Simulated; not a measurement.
# Monolayer H-WS2: surface electronic structure, part 2 of 3

Aim: the bands that angle-resolved photoemission would see on monolayer H-WS2, and the vacuum level.

What experiments report for this system:
- Spin–orbit splitting, valence band splitting at K: 0.42 eV (k-resolved PEEM (microARPES), EDC fits; transferred single layer on hBN flake, annealed in UHV). “Imaging microscopic electronic contrasts at the interface of single-layer WS2 with oxide and boron nitride substrates”, 2019, arxiv:1903.10400.
- Band energy, valence band maximum at K above the local valence band maximum at Gamma: 0.2 eV (k-resolved PEEM (microARPES), EDC fits; transferred single layer; same offset found on SiO2, TiO2 and hBN; one value quoted for all three substrates (hBN, SiO2, TiO2); bands strongly broadened on the oxides). “Imaging microscopic electronic contrasts at the interface of single-layer WS2 with oxide and boron nitride substrates”, 2019, arxiv:1903.10400.
- Band energy, valence band maximum at K, binding energy below Fermi level: 1.59 eV (nanoARPES, EDC fit; CVD island on bilayer graphene/SiC; 300 K; Binding energy relative to the Fermi level, dependent on substrate and doping; n-type sample, area also contains bilayer WS2). “Nanoscale patterning of quasiparticle band alignment”, 2019, arxiv:1903.05345.

DFT, PBEsol, plane-wave PAW, default files, scalar-relativistic (the session's first sound run).

So far, gap on the k-mesh (eV): step 3 (relaxation) 1.99.

**4. Layer-resolved bands, DOS and potential (continued)**

This run's widths, added to any smearing of the DOS itself: Gaussian 0.35 eV, Lorentzian 0.2 eV plus 0.05 an eV of depth. Intensity against binding energy, zero at the valence-band maximum; values in % of the maximum within 13 eV:

```
binding energy (eV)  150 eV  1486.7 eV  5950 eV
               -1.0    1.97       2.93     2.63
               -0.5    3.21       5.63     5.16
                0.0    10.4       27.0     25.6
                0.5    32.3       82.4     78.3
                1.0    51.7       90.7     82.6
                1.5    73.8       61.6     47.5
                2.0    99.0       87.2     68.6
                2.5    66.3       72.9     60.8
                3.0    56.7       68.2     58.1
                3.5    80.1       88.3     73.9
                4.0    62.0       67.6     57.6
                4.5    76.2       83.4     72.5
                5.0    47.9       50.0     42.4
                5.5    54.5       61.9     53.3
                6.0    51.8       59.7     52.6
                6.5    30.0       31.9     28.2
                7.0    11.1       11.8     10.5
                7.5    5.00       5.65     5.08
                8.0    3.34       3.97     3.64
                8.5    2.73       3.39     3.18
                9.0    2.55       3.31     3.18
                9.5    2.67       3.63     3.55
               10.0    3.14       4.42     4.40
               10.5    4.16       6.06     6.10
               11.0    6.42       9.60     9.74
               11.5    12.4       18.9     19.2
               12.0    31.5       48.9     49.8
               12.5    61.8       94.8     96.7
               13.0    55.4       81.3     83.6
               13.5    33.1       46.9     49.2
               14.0    20.0       27.9     30.3
               14.5    13.4       18.6     20.8
               15.0    8.07       11.3     12.7
               15.5    4.33       6.09     6.71
               16.0    2.66       3.76     4.05
               16.5    1.86       2.63     2.80
```

Maxima picked by a test of local sharpness, so broad peaks and shoulders can be missing; peaks within 0.45 eV of a curve's cut are left out. Valence peaks, by row:

```
photon energy (eV)  binding energy (eV)  height (% of the maximum within 13 eV)  main shell  its share (%)
               150                12.67                                   64.46        S 3s          93.46
               150                5.716                                   57.62        S 3p          88.88
               150                4.416                                   77.73        S 3p          84.53
               150                3.566                                   81.15        S 3p          90.98
               150                2.016                                     100        S 3p          92.56
              1487                12.62                                   97.95        S 3s          78.21
              1487                5.716                                   67.62        W 5d          68.83
              1487                4.416                                   85.45        W 5d          62.07
              1487                3.516                                   88.99        W 5d          69.27
              1487                2.116                                   90.34        W 5d          62.78
              1487               0.8165                                     100        W 5d          85.64
              5950                12.62                                     100        S 3s          77.64
              5950                5.716                                   59.01        W 5d          79.95
              5950                4.416                                    74.3        W 5d          72.36
              5950                3.516                                   74.35        W 5d          84.04
              5950                2.116                                   71.91        W 5d          79.94
              5950               0.7665                                   93.83        W 5d          92.85
```

From the valence-band maximum. Planar mean, electrostatic potential against z:

```
z (Å)  planar mean, electrostatic potential (eV)
    0                                       5.71
    1                                       5.71
    2                                       5.71
    3                                       5.71
    4                                       5.71
    5                                       5.69
    6                                       5.24
    7                                      -4.07
    8                                      -7.38
    9                                      -18.0
   10                                      -6.86
   11                                      -6.01
   12                                       4.99
   13                                       5.68
   14                                       5.71
   15                                       5.71
   16                                       5.71
   17                                       5.71
```

The intensity has structure finer than the step of the table below, so its rows give means over 1 eV, whole bins alone (the curve runs from -16.7 to 1.46 eV). Peaks (eV: height): S K-beta -2.0: 99.8; S K-beta, E along x -3.5: 88.5; S K-beta, E along y -3.5: 88.5; S K-beta, E along z -4.4: 97.1, -2.0: 131; S L2,3 -12.6: 99.8, -4.4: 14.7.

Shapes are the site's partial DOS without matrix elements, which overweights lines from ligand s bands. Table of intensity by emission energy less the core level's binding energy, zero at the valence-band maximum; means over each step; values in % of the unpolarised maximum:

```
emission energy less the core level's binding energy (eV)  S K-beta  S K-beta, E along x  S K-beta, E along y  S K-beta, E along z  S L2,3  W L-beta5
                                                      -16     0.657                0.614                0.614                0.742    3.05       10.9
                                                      -15      1.17                 1.04                 1.04                 1.42    10.4       14.1
                                                      -14      2.17                 2.01                 2.01                 2.48    27.6       18.0
                                                      -13      3.28                 3.09                 3.09                 3.66    78.3       21.8
                                                      -12      2.39                 2.19                 2.19                 2.80    48.2       23.8
                                                      -11      1.70                 1.67                 1.67                 1.75    7.62       24.6
                                                      -10      2.01                 2.06                 2.06                 1.92    2.84       26.7
                                                       -9      3.01                 3.15                 3.15                 2.72    1.55       31.6
                                                       -8      5.75                 6.21                 6.21                 4.82    1.08       40.7
                                                       -7      18.5                 20.9                 20.9                 13.9    1.79       54.2
                                                       -6      50.9                 57.0                 57.0                 38.9    4.45       70.1
                                                       -5      62.1                 62.2                 62.2                 61.8    6.82       84.5
                                                       -4      76.8                 73.1                 73.1                 84.0    8.22       94.8
                                                       -3      76.0                 78.5                 78.5                 70.9    2.62       99.5
                                                       -2      92.5                 78.8                 78.8                  120    4.84       97.8
                                                       -1      59.0                 51.0                 51.0                 74.9    2.16       88.8
                                                        0      18.6                 16.1                 16.1                 23.5   0.650       72.0
```

Sums over each group's atoms; left-over states aren't shared out by site. Site centres, by row:

```
  group  element  shell  occupied states  centre of occupied part (eV)  centre up to the window's top (eV)
layer 1        S     3s            1.763                        -11.71                              -10.58
layer 1        S     3p            4.263                        -3.537                              -1.793
layer 2        W     6s           0.6096                        -9.556                              -4.572
layer 2        W     5d            4.991                        -3.889                             -0.4289
layer 3        S     3s            1.763                        -11.71                              -10.58
layer 3        S     3p            4.263                        -3.537                              -1.793
```

Shapes are the site's partial DOS without matrix elements, which overweights lines from ligand s bands. Emission peaks, by row:

```
               line  energy (eV)  height (%)
           S K-beta       -5.616       59.42
           S K-beta       -4.366       75.46
           S K-beta       -3.516        83.3
           S K-beta       -2.016         100
S K-beta, E along x       -5.616       66.23
S K-beta, E along x       -3.516       88.83
S K-beta, E along x       -2.016       84.18
S K-beta, E along y       -5.616       66.23
S K-beta, E along y       -3.516       88.83
S K-beta, E along y       -2.016       84.18
S K-beta, E along z       -5.616       45.79
S K-beta, E along z       -4.416       97.46
S K-beta, E along z       -2.016       131.6
             S L2,3       -12.62         100
             S L2,3       -4.466       14.79
             S L2,3       -2.116       6.816
          W L-beta5       -2.766         100
```

Recipe: projected DOS times atomic cross section and asymmetry factor (unpolarised light, 54.7° from the beam), occupied states only, Fermi edge at 77 K, a Lorentzian width of 0.2 eV growing by 0.05 eV per eV of binding energy, and a resolution of 0.35 eV. Each atom is damped by exp[−depth/(λ cos θ)], θ = 75° from the normal, λ from the universal curve. Curves are cut 10 eV under the photon energy, above any shell that the free atom's threshold puts out of reach, or at the lower edge of the window: 16.8 eV at 150 eV, 16.8 eV at 1486.7 eV and 16.8 eV at 5950 eV. A star in tables and legends marks shells that hold the states left over by the projection (1.3 % of the filled ones), a stand-in for orbitals that the files don't project on. Matrix elements of the solid and inelastic losses aren't modelled, nor non-dipole terms, which matter above 3 keV.

Share of each shell in the spectrum's area (%), by photon energy:

```
shell  150 eV  1486.7 eV  5950 eV
 S 3s    26.6       27.0     30.0
 S 3p    68.6       17.0      5.4
 W 6s     0.3        1.1      3.3
 W 5d     4.5       54.6     60.6
```

Cross sections used, in Mb an electron:

```
shell  150 eV  1486.7 eV  5950 eV
 S 3s   0.067     9.8e-4   3.4e-5
 S 3p   0.071     2.5e-4   2.5e-6
 W 6s  0.0060     2.4e-4   2.2e-5
 W 5d   0.012     0.0015   4.8e-5
```

Regions along c: top from 10.2 to 14.6 Å, middle from 8.3 to 9.8 Å.

States with weight above 0.08 nearest the zero at K of the zone, within the window kept, -6.7 to 5.0 eV (levels that the program groups as degenerate share a row):

```
E (eV)  weight, total  weight, top  weight, middle
 -6.01           1.00         0.24            0.28
 -5.53           1.00         0.32            0.13
 -4.65           1.00         0.28            0.26
 -3.91           1.00         0.26            0.40
 -3.36           1.00         0.40            0.06
 -2.46           1.00         0.30            0.27
  0.00           1.00         0.11            0.71
  2.04           1.00         0.04            0.76
  3.25           1.00         0.27            0.41
  4.20           1.00         0.14            0.62
```

States with weight above 0.08 nearest the zero at Γ of the zone, within the window kept, -6.7 to 5.0 eV (levels that the program groups as degenerate share a row):

```
E (eV)  weight, total  weight, top  weight, middle
 -6.58           1.00         0.23            0.48
 -2.82           2.00         0.24            1.24
 -2.27           1.00         0.32            0.16
 -1.52           2.00         0.40            0.76
 -0.21           1.00         0.21            0.37
  3.04           2.00         0.50            0.69
  3.20           2.00         0.62            0.65
```

States with weight above 0.08 nearest the zero at M of the zone, within the window kept, -6.7 to 5.0 eV (levels that the program groups as degenerate share a row):

```
E (eV)  weight, total  weight, top  weight, middle
 -5.37           1.00         0.34            0.14
 -4.55           1.00         0.23            0.44
 -3.43           1.00         0.21            0.34
 -2.23           1.00         0.33            0.21
 -1.12           1.00         0.34            0.14
 -0.98           1.00         0.17            0.50
  3.11           1.00         0.03            0.89
  3.48           1.00         0.13            0.61
  4.08           1.00         0.21            0.37
  4.89           1.00         0.26            0.42
```

The largest force component on a free atom is 0.050 eV/Å, a little over the usual target of 0.03 eV/Å.

**5. With spin–orbit coupling**

This step: DFT, PBEsol, plane-wave PAW, default files, with spin-orbit coupling.

Spin–orbit coupling splits and shifts levels of heavy atoms, so the bands are solved again with spinors.

input.yaml

```yaml
crystal:
  lattice:
    - [3.1236822711, 0.0, 0.0]
    - [-1.5618411356, 2.7051882001, 0.0]
    - [0.0, 0.0, 18.1272518865]
  atoms:
    - { symbol: S, position: [0.6666666667, 0.3333333333, 0.5868173197] }
    - { symbol: W, position: [0.3333333333, 0.6666666667, 0.500068464] }
    - { symbol: S, position: [0.6666666667, 0.3333333333, 0.4133158603] }
kpoints:
  mp_grid: { grid: [12, 12, 1] }
  band_path:
    path:
      - [0.3333333333333, 0.3333333333333, 0.0]
      - [0.0, 0.0, 0.0]
      - [0.5, 0.0, 0.0]
      - [0.3333333333333, 0.3333333333333, 0.0]
    npoints: 20
scf:
  occupations: { method: fermi_dirac, width: 0.02 }
  n_extra_bands: 16
hamiltonian:
  xc: pbesol
  pseudopotentials: { kind: paw_fr }
output:
  forces: true
  write_potential: true
  volumetric_format: []
  fatbands: true
magnetization:
  noncollinear: true
  spin_orbit: true
```

The run is started by

```
$ dft run input.yaml --threads 2 --pin off --max-ram 4096MiB --backend cpu --events-out ev --progress --plain --runs-dir out
```

Wall time 85 s (2 threads of AMD EPYC 7R43, shared host); peak memory 0.79 GiB.

Numbers from this step:

| Property | Result |
| --- | --- |
| free energy | -12053.1679 eV |
| Fermi energy | 1.111 eV |
| gap on the k-mesh | 1.645 eV |
| gap on the path | 1.645 eV |
| least direct gap on the path | 1.777 eV |
| valence top on path | 0 eV |
| ionisation potential, upper face | 5.500 eV |
| upper vacuum level less the lowest empty level (Kohn–Sham affinity) | 3.855 eV |
| ionisation potential, lower face | 5.500 eV |

The electronic bands at the labelled points (eV, zero at the valence-band maximum; v1 is the highest filled band, c1 the lowest empty one):

```
  point     v4     v3     v2     v1    c1    c2    c3    c4
      K  -2.71  -2.64  -0.41   0.00  1.78  1.82  3.03  3.08
halfway  -1.60  -1.54  -1.22  -0.99  1.65  1.89  2.67  2.67
      Γ  -1.62  -1.62  -0.39  -0.39  2.75  2.75  2.80  2.80
halfway  -1.89  -1.89  -1.15  -1.15  2.02  2.02  2.50  2.50
      M  -1.44  -1.44  -1.09  -1.09  2.80  2.80  3.30  3.30
halfway  -2.44  -2.43  -0.81  -0.48  2.42  2.61  3.27  3.55
      K  -2.71  -2.64  -0.41   0.00  1.78  1.82  3.03  3.08
```

The two runs compared:

```
                                                                quantity  this run  base run  difference
                                   ionisation potential, upper face (eV)    5.4999    5.7128      -0.213
upper vacuum level less the lowest empty level (Kohn–Sham affinity) (eV)    3.8551    3.7231       0.132
                                                  gap on the k-mesh (eV)    1.6448    1.9897      -0.345
```

The two runs differ clearly in the gap on the k-mesh: 1.64 eV against 1.99 eV.

**6. Density and potential on the grid**

This step: DFT, PBEsol, plane-wave PAW, default files, scalar-relativistic.

The density, the localisation function and the potential are written on the grid, to look at the bonding.

input.yaml

```yaml
crystal:
  lattice:
    - [3.1236822711, 0.0, 0.0]
    - [-1.5618411356, 2.7051882001, 0.0]
    - [0.0, 0.0, 18.1272518865]
  atoms:
    - { symbol: S, position: [0.6666666667, 0.3333333333, 0.5868173197] }
    - { symbol: W, position: [0.3333333333, 0.6666666667, 0.500068464] }
    - { symbol: S, position: [0.6666666667, 0.3333333333, 0.4133158603] }
kpoints:
  mp_grid: { grid: [12, 12, 1] }
scf:
  occupations: { method: fermi_dirac, width: 0.02 }
  n_extra_bands: 8
hamiltonian:
  xc: pbesol
  pseudopotentials: { kind: paw }
output:
  forces: true
  write_density: true
  write_potential: true
  elf: true
  volumetric_format: npy
```

Run time: 4.2 s. Hardware: 2 threads; peak memory 0.45 GiB; 8.1 s of CPU time.

Numbers from this step:

```yaml
free_energy: -12029.0496 eV
fermi_energy: 1.070 eV
gap_on_the_k_mesh: 1.990 eV
ionisation_potential_upper_face: 5.713 eV
upper_vacuum_level_less_the_lowest_empty_level_kohn_sham_affinity: 3.723 eV
ionisation_potential_lower_face: 5.713 eV
```

(Continued in part 3 of 3.)

[Logs are printed without paths, hosts, clocks, repeated set-up lines and the standing remarks that a program may print on its own settings, such as how far it seeks lower states.]

[Hosts, paths, dates, database ids (printed as entryN), source tags and the programs' standing remarks are cut or masked in the printed files.]

[Maps of the electrostatic potential energy from the program leave out the sawtooth potential of an applied field or a dipole correction, so their vacuum need not be flat; work functions include it.]
